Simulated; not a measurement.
Computed results, one entry a study.

```
! title: Sc2S3 (Fddd) as a reference phase
! method: plane-wave PAW DFT, r2SCAN; relaxation of a reference phase for chemical potentials; PAW set soft_1
! program: unnamed code
! settings: cutoff 500 eV, 5×5×5 k-mesh, smearing width 0.01 eV, PAW set soft 1
! cost: 1 run, 5 min in all on 4 threads of Arm Neoverse N1, shared host (the runs of this entry)
! formation energy from Sc (hcp) and S (Pnnm): -2.217 eV/atom
! volume per atom, start and end: 21.43 and 21.38 Å³
! cell vectors at the end, lengths: 12.226, 11.665, 6.396 Å
CELL_PARAMETERS angstrom
0.00000 5.21101 11.05988
3.70941 0.00000 11.05988
3.70941 5.21101 0.00000
ATOMIC_POSITIONS crystal
Sc 0.66641 0.66641 0.83359
Sc 0.83359 0.83359 0.66641
Sc 0.58359 0.58359 0.41641
Sc 0.41641 0.41641 0.58359
Sc 0.00240 0.00240 0.49760
Sc 0.49760 0.49760 0.00240
Sc 0.24760 0.24760 0.75240
Sc 0.75240 0.75240 0.24760
S 0.99030 0.50970 0.50970
S 0.50970 0.99030 0.99030
S 0.25970 0.74030 0.74030
S 0.74030 0.25970 0.25970
S 0.08431 0.57688 0.90617
S 0.43265 0.90617 0.57688
S 0.90617 0.43265 0.08431
S 0.57688 0.08431 0.43265
S 0.16569 0.67312 0.34383
S 0.81735 0.34383 0.67312
S 0.34383 0.81735 0.16569
S 0.67312 0.16569 0.81735
```

[Logs are printed without paths, hosts, clocks, repeated set-up lines and the standing remarks that a program may print on its own settings, such as how far it seeks lower states.]

[Hosts, paths, dates, database ids (printed as entryN), source tags and the programs' standing remarks are cut or masked in the printed files.]
